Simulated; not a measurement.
# KAsF6 (R-3): H_i (bond centre, by F), q = +1, part 2 of 2

How does the lattice of KAsF6 (R-3) respond to H_i (bond centre, by F) at charge +1, and which states lie at the filling edge? The model is a cell of 64 host atoms with 1 H put in.

Plane-wave PAW DFT, PBEsol; relaxation and single points of a defect supercell at fixed charge in a uniform background.

So far: Starting point; Geometry, PBEsol.

## 2. Geometry, PBEsol (continued)

Level of this step: plane-wave PAW DFT, PBEsol; relaxation of all atoms of a defect supercell at fixed charge in a uniform background.

Relaxation path:

| step | energy less that of the first step (eV) | largest force component (eV/Å) |
| --- | --- | --- |
| 1 | 0.0000 | 46.0178 |
| 2 | -9.9546 | 20.1755 |
| 3 | -14.5450 | 7.6632 |
| 4 | -16.3272 | 3.1245 |
| 5 | -16.9604 | 1.9589 |
| 6 | -17.2016 | 1.3513 |
| 7 | -17.3859 | 1.3944 |
| 8 | -17.6250 | 1.4097 |
| 9 | -17.8651 | 2.0391 |
| 10 | -18.1334 | 1.7363 |
| 11 | -18.4066 | 1.3537 |
| 12 | -18.6913 | 0.9334 |
| 13 | -18.8472 | 0.6368 |
| 14 | -18.8427 | 0.6334 |
| 15 | -18.9043 | 0.2049 |
| 16 | -18.8877 | 0.6617 |
| 17 | -18.9138 | 0.1945 |
| 18 | -18.9226 | 0.0700 |
| 19 | -18.9251 | 0.0163 |
| 20 | -18.9255 | 0.0062 |
| 21 | -18.9256 | 0.0128 |
| 22 | -18.9257 | 0.0058 |

Relaxation steps 14, 16 were tried and not accepted.

The atoms that moved most (Å, from the sites as typed, ahead of the random displacement, the mean shift of all atoms taken out):

| atom | dx | dy | dz | length |
| --- | --- | --- | --- | --- |
| H65 | -1.355 | -1.198 | -0.700 | 1.939 |
| F14 | -0.429 | -0.020 | -0.099 | 0.441 |
| K9 | 0.192 | -0.294 | 0.005 | 0.351 |
| F23 | -0.162 | 0.156 | 0.131 | 0.261 |
| F11 | 0.189 | 0.133 | 0.113 | 0.257 |
| F43 | -0.118 | -0.098 | -0.194 | 0.247 |
| F37 | -0.178 | -0.099 | -0.122 | 0.237 |
| K1 | 0.133 | 0.122 | -0.135 | 0.225 |

The largest force component ends at 0.0058 eV/Å, within the tolerance of 0.01 eV/Å. The energy fell by 18.93 eV, counted from the randomly displaced start.

Neighbours of H65 at the end:

| atom | distance (Å) |
| --- | --- |
| F11 | 1.147 |
| F14 | 1.154 |
| F32 | 2.574 |
| F5 | 2.589 |
| F23 | 2.628 |
| As58 | 2.650 |
| As26 | 2.722 |
| F20 | 2.888 |
| F4 | 2.922 |

Among the atoms that came to bonding distance: F11–H65 1.15 Å (from 3.29).

## 3. Single point

This run also reports how far each state near the gap is spread.

qp1.point/input.yaml

```yaml
crystal:
  checkpoint: "../qp1.relax_smeared.run"
  host: checkpoint
total_charge: 1
basis:
  ecutwfc: 420
  xc_grid: 2
hamiltonian:
  xc: pbesol
kpoints:
  mp_grid: { grid: [1, 1, 1] }
scf:
  occupations: { method: fermi_dirac, width: 0.01 }
  max_iter: 80
output:
  forces: true
  eigenvalues: true
  charged_corrections:
    epsilon: [1.98, 1.98, 2.03]
    static_epsilon: [8.0, 8.0, 5.61]
    defect_position: [0.442025, 0.430776, 0.519555]
  eigenstates: { localisation: true }
  populations: true
  band_densities: [{ bands: [v1, v1] }, { bands: [c1, c1] }]
  write_density: true
  write_potential: true
  volumetric_format: npy
  elf: true
checkpoint:
  read: "../qp1.relax_smeared.run"
  write: "../qp1.point.run"
  compress: false
  write_wavefunctions: false
  write_every: 100000
```

Run with:

```sh
$ dft run input.yaml --threads 4 --pin off --max-ram 7536MiB --backend cpu --events-out ev --progress --plain --runs-dir out
```

Numbers of over 12 decimals in the logs are rounded to 6 here.

What it wrote:

```text
[...]
crystal.checkpoint: the structure is that of <dir>, a `relax` run, at its step 22: its result, under pbesol at a charge of 1 e; 65 atoms read, 0 with a starting moment; crystal.structure_sha256 for this input is
[...]
Crystal: 65 atoms, lattice volume = 929.417 Å³
Basis set: ecut = 420 eV, 18215 PW (Γ), exchange–correlation on 144×144×144 points (8 copies of the dense FFT grid, shifted against one another)
Bands: 329, of which v1, the nominal top of the filled ones, is band 264 counted from 1 (263 counted from 0)
Symmetry: 1 space group operations
[...]
k-points: 1
[...]
Stability of the state it starts from, as read at its close in the unpolarized treatment: not read negative (Ritz values of 1 − χ₀K, real part plus size of imaginary part, from 1.1 to 1.3, by its mixing steps under no symmetry)
[...]
SCF iter   1: F=—  HF=-89096.088264 eV  |F-HF|=—  |Δ(HF+E_count)|=         —  Δρ=9.61e-7  dr2=1.05e-8  ethr=6.31e-12  ⟨swp⟩=4.0  Hψ=808  notcnv=0
[...]
SCF iter   2: F=-89096.088264 eV  HF=-89096.088264 eV  |F-HF|=8.44e-10  |Δ(HF+E_count)|=   2.18e-9  Δρ=4.92e-7  dr2=4.38e-9  ethr=2.00e-12  ⟨swp⟩=7.0  Hψ=1561  notcnv=0
SCF 1 converged in 2 iterations: F = -89096.088264 eV  dr2 = 4.38e-9
[...]
SCF converged after 2 iterations
Free energy (F): -89096.088264 eV
[...]
Internal energy: -89096.088264 eV  (E = F + TS)
E sigma→0 (E₀):  -89096.088264 eV
Fermi energy:    3.033784 eV
[...]
--- Forces (eV/Å), atoms counted from 1 ---
  atom   1  K     -0.00083312    -0.00066710    -0.00437156
  atom   2  As    -0.00196388     0.00579432    -0.00089526
  [... 8 atoms left out ...]
  atom  11  F      0.00081916     0.00318086     0.00003127
  [... 2 atoms left out ...]
  atom  14  F     -0.00001226     0.00180293    -0.00065582
  [... 8 atoms left out ...]
  atom  23  F     -0.00203566     0.00019645    -0.00037711
  [... 8 atoms left out ...]
  atom  32  F     -0.00002908    -0.00096624     0.00066964
  [... 4 atoms left out ...]
  atom  37  F      0.00145427    -0.00036640    -0.00027004
  [... 5 atoms left out ...]
  atom  43  F     -0.00241738    -0.00060371    -0.00073168
  [... 8 atoms left out ...]
  atom  52  F     -0.00037576    -0.00021458    -0.00077442
  [... 5 atoms left out ...]
  atom  58  As     0.00171234    -0.00085694     0.00053832
  [... 6 atoms left out ...]
  atom  65  H      0.00108535    -0.00402144     0.00128137
  max |Σ_I F_I| component: 1.71e-5 eV/Å
[...]
F Makov-Payne    = n/a  (the rows are of the electrons' constant alone; dft place-levels tells what screens the charge)
[...]
--- Band table (eV) ---
[...]
--- Löwdin populations: 65 sites ---
  site symbol       q [e]
     0      K      8.1576
     1     As     12.7662
  [... 8 atoms left out ...]
    10      F      7.3907
  [... 2 atoms left out ...]
    13      F      7.3880
  [... 8 atoms left out ...]
    22      F      7.4265
  [... 8 atoms left out ...]
    31      F      7.4304
  [... 4 atoms left out ...]
    36      F      7.4208
  [... 5 atoms left out ...]
    42      F      7.4194
  [... 8 atoms left out ...]
    51      F      7.4238
  [... 5 atoms left out ...]
    57     As     12.7650
  [... 6 atoms left out ...]
    64      H      0.5498
  spilling = 0.004956 (of n_electrons = 528.000000)
--- Band densities, each state counted as filled ---
  window                                       electrons  max residual (eV)  cut levels
  bands: [v1, v1]                               2.000000             2.6e-9           0
  bands: [c1, c1]                               2.000000             2.0e-5           0
```

The job ended after 5.9 s (4 threads of Arm Neoverse V2, shared host; peak memory 1.2 GiB; 21 s of CPU time).

From eigenstates.tsv, first k-point; energies on the run's zero. The participation number counts the atoms that a state is spread over, of 65; bands count from 0.

| spin | band | energy (eV) | occupation | participation | largest share on | share |
| --- | --- | --- | --- | --- | --- | --- |
| both | 258 | 0.467 | 2.00 | 9.6 | F30 | 0.18 |
| both | 259 | 0.491 | 2.00 | 21.0 | F53 | 0.08 |
| both | 260 | 0.503 | 2.00 | 20.2 | F4 | 0.09 |
| both | 261 | 0.509 | 2.00 | 15.2 | F3 | 0.09 |
| both | 262 | 0.599 | 2.00 | 23.2 | F30 | 0.06 |
| both | 263 | 0.646 | 2.00 | 30.1 | F30 | 0.05 |
| both | 264 | 5.421 | 0.00 | 17.5 | As58 | 0.12 |
| both | 265 | 5.857 | 0.00 | 11.5 | As26 | 0.16 |
| both | 266 | 6.300 | 0.00 | 40.7 | As2 | 0.07 |
| both | 267 | 6.740 | 0.00 | 14.0 | As2 | 0.15 |
| both | 268 | 6.798 | 0.00 | 22.8 | As10 | 0.12 |

Under PBEsol at the zone centre alone, the highest filled state is spread over 30 of 65 atoms, and the lowest empty one, 4.77 eV above it, is spread over 18 of 65 atoms.

Löwdin populations of the atoms near the centre, and their excess over far atoms of the same element, which can also hold differences between inequivalent host sites (the log counts sites from 0):

| atom | distance from the centre (Å) | electrons | excess |
| --- | --- | --- | --- |
| F14 | 0.99 | 7.388 | -0.065 |
| As58 | 1.03 | 12.765 | -0.001 |
| F43 | 1.76 | 7.419 | -0.034 |
| F37 | 1.83 | 7.421 | -0.033 |
| H65 | 1.94 | 0.550 | - |
| F32 | 2.06 | 7.430 | -0.023 |
| F23 | 2.13 | 7.427 | -0.027 |
| F52 | 2.73 | 7.424 | -0.030 |

Smooth density of the highest filled band in the ab plane at fractional z = 0.520, through the centre, with atoms of As and F and H within 0.45 Å of it.

Ten steps, logarithmic in the rise over the least value, from '0' (0.00 Å⁻³) to '9' (0.16 Å⁻³), each cell a mean:
```
0001221001221000123210001000
0002210025752100022210124300
1001100148987410001000257542
1000000136798410000001257873
0000000011465200000000113652
0000000000222100000000001221
0000000000000000000000000000
0000000000000000000000000000
0000000000000000000000000000
0000000000000000000000000000
0000000000000000000000000000
0000000000000000000000000000
0000000000000000000000000000
0000000001100000000000000000
0000000001100000000000000000
0000000001100000000000000120
0000000000000000000000000110
0011000000000000111000000000
0122100000000001331000000000
1244221000001002442210000000
0243431000001102324310000000
0112320000000100023210000000
0001100001000000000000000000
0000110000000000012110000000
```
Columns run along a (9.9 Å), rows up along b (9.9 Å). Atoms in or near the plane, at fractional coordinates: As at (0.00, 0.00), F at (0.35, 0.38), As at (0.00, 0.50), F at (0.39, 0.87), As at (0.50, 0.01), F at (0.91, 0.36), As at (0.50, 0.52), F at (0.89, 0.86), H at (0.26, 0.43).

Smooth density of the lowest empty band in the ab plane at fractional z = 0.520, through the centre, with atoms of As and F and H within 0.45 Å of it.

Ten even steps from '0' (-0.05 Å⁻³) to '9' (0.21 Å⁻³), each cell a mean:
```
2222111111222222211111112222
2221111111222222211111112222
2221122211222122111222112222
1222222222222112122222222221
2222222222211122222222222111
2222222222222222222222222222
2222222222222222222222222222
2122222222222222222222222222
2222222222222222222222222222
3322212222222343222122222222
4552222222224434322222222234
0473212222246304322222222244
4752112222236764211222222234
5432222223623542222222222223
2222122224932222222222222992
2222222223222222222222223452
2222222222222222222222223322
2222222222222222222222222222
2111222222222221112222222222
1122222222221111121222222222
2122212222111222222122222222
2222111111112222211112211122
2222111111222222221111111222
1222211111222212221111112222
```
Columns run along a (9.9 Å), rows up along b (9.9 Å). Atoms in or near the plane, at fractional coordinates: As at (0.00, 0.00), F at (0.35, 0.38), As at (0.00, 0.50), F at (0.39, 0.87), As at (0.50, 0.01), F at (0.91, 0.36), As at (0.50, 0.52), F at (0.89, 0.86), H at (0.26, 0.43).

Electrostatic potential energy in the ab plane at fractional z = 0.520, through the centre, with atoms of As and F and H within 0.45 Å of it. With pseudopotentials it is smooth inside the atoms' cores, unlike the true potential.

Ten even steps from '_' (-30 eV) to '@' (10 eV), each cell a mean:
```
%%++==##@@@@@@@@@@@@%%**--**##====##@@@@@@@@@@@@%%**--##
--==**%%@@@@@@@@@@%%==::--====++##%%@@@@@@@@@@@@##====--
##%%%%@@@@@@@@@@@@==____::##%%%%@@@@@@@@@@@@@@**____..**
@@@@@@@@@@@@@@@@@@--____==@@@@@@@@@@@@@@@@@@@@--____::%%
@@@@@@@@@@@@@@@@@@%%++**@@@@@@@@@@@@@@@@@@@@@@##----##@@
@@@@@@@@@@@@@@@@@@@@@@@@@@@@@@@@@@@@@@@@@@@@@@@@@@@@@@@@
@@@@@@@@@@@@@@@@@@@@@@@@@@@@@@@@@@@@@@@@@@@@@@@@@@@@@@@@
@@@@%%++++@@@@@@@@@@@@@@@@@@@@@@%%**++%%@@@@@@@@@@@@@@@@
%%%%**--==%%@@@@@@@@@@@@%%########====%%@@@@@@@@@@@@@@%%
====++**%%@@@@@@@@@@@@%%**==----++**%%@@@@@@@@@@@@%%##++
**==--**%%@@@@@@@@@@%%**--**%%++--**%%@@@@@@@@@@@@##====
@@##--**%%%%@@@@@@%%%%++--%%@@**--##%%@@@@@@@@@@%%**--##
##==--##%%%%%%%%%%%%##**--==++--++%%@@@@@@@@@@@@%%**--++
--==**%%%%%%##****....--++====**%%%%@@@@@@@@@@@@%%++----
##%%%%@@%%%%####::____..##%%%%%%@@@@@@@@@@@@@@%%::____==
@@@@@@@@@@@@%%%%==__..++@@@@@@@@@@@@@@@@@@@@@@##______++
@@@@@@@@@@@@@@@@%%##%%@@@@@@@@@@@@@@@@@@@@@@@@@@++--++@@
@@@@@@@@@@@@@@@@@@@@@@@@@@@@@@@@@@@@@@@@@@@@@@@@@@@@@@@@
@@@@@@%%%%@@@@@@@@@@@@@@@@@@@@@@@@@@@@@@@@@@@@@@@@@@@@@@
@@@@**::--%%@@@@@@@@@@@@@@@@@@@@%%++**@@@@@@@@@@@@@@@@@@
%%%%==__--%%@@@@@@@@@@@@@@%%####**==**@@@@@@@@@@@@@@@@%%
====++++%%@@@@@@@@@@@@%%##======++##%%@@@@@@@@@@@@@@##++
**++==##%%@@@@@@@@@@@@##==++##++--##%%@@@@@@@@@@@@##====
@@%%--**%%@@@@@@@@@@%%**==%%@@%%--**%%@@@@@@@@@@%%**==%%
```
Columns run along a (9.9 Å; values clipped at the 3rd and 97th percentile), rows up along b (9.9 Å). Atoms in or near the plane, at fractional coordinates: As at (0.00, 0.00), F at (0.35, 0.38), As at (0.00, 0.50), F at (0.39, 0.87), As at (0.50, 0.01), F at (0.91, 0.36), As at (0.50, 0.52), F at (0.89, 0.86), H at (0.26, 0.43).

## 4. Outcome

```
charge                                                                 : +1
total moment                                                           : none, the run has no spin polarisation
energy gained in the first finished relaxation of this state as set up : 18.93 eV, from the start as set up
largest displacement from the places given at the start                : 1.94 Å
neighbours of H65                                                      : F 1.15, F 1.15, F 2.57, F 2.59, F 2.63, As 2.65 Å
highest filled state at the first k-point                              : spread over 30 of 65 atoms
lowest empty state at the first k-point                                : 4.77 eV above it, spread over 18 of 65 atoms
```

In words: At charge +1 the cell relaxes by 18.93 eV from its start (a figure that depends in part on that start) in its first finished relaxation; after the last one (PBEsol) atoms stand up to 1.94 Å from the places given at the start; at the first k-point the highest filled state is spread over 30 of 65 atoms and the lowest empty one lies 4.77 eV above it. The energy fell by 18.926 eV from the randomly displaced start; against the sites as typed, H65 ends farthest off, by 1.94 Å, once the mean shift is taken out. H65 ends 1.94 Å from where it was put, so the defect's name tells the start alone. Limits: sampling at the zone centre alone can move energies of charged and open-shell states by tenths of an eV or more in cells of this size; PBEsol makes the gap too small and tends to spread out bound carriers.

[Logs are printed without paths, hosts, clocks, repeated set-up lines and the standing remarks that a program may print on its own settings, such as how far it seeks lower states.]

[Hosts, paths, dates, database ids (printed as entryN), source tags and the programs' standing remarks are cut or masked in the printed files.]

[A defect's name tells the site on which it was built; relaxed atoms can leave that site.]

[For some hosts the program warned that the k-mesh of the response run may be too coarse for force constants and the static dielectric constant; such warnings are not shown here.]
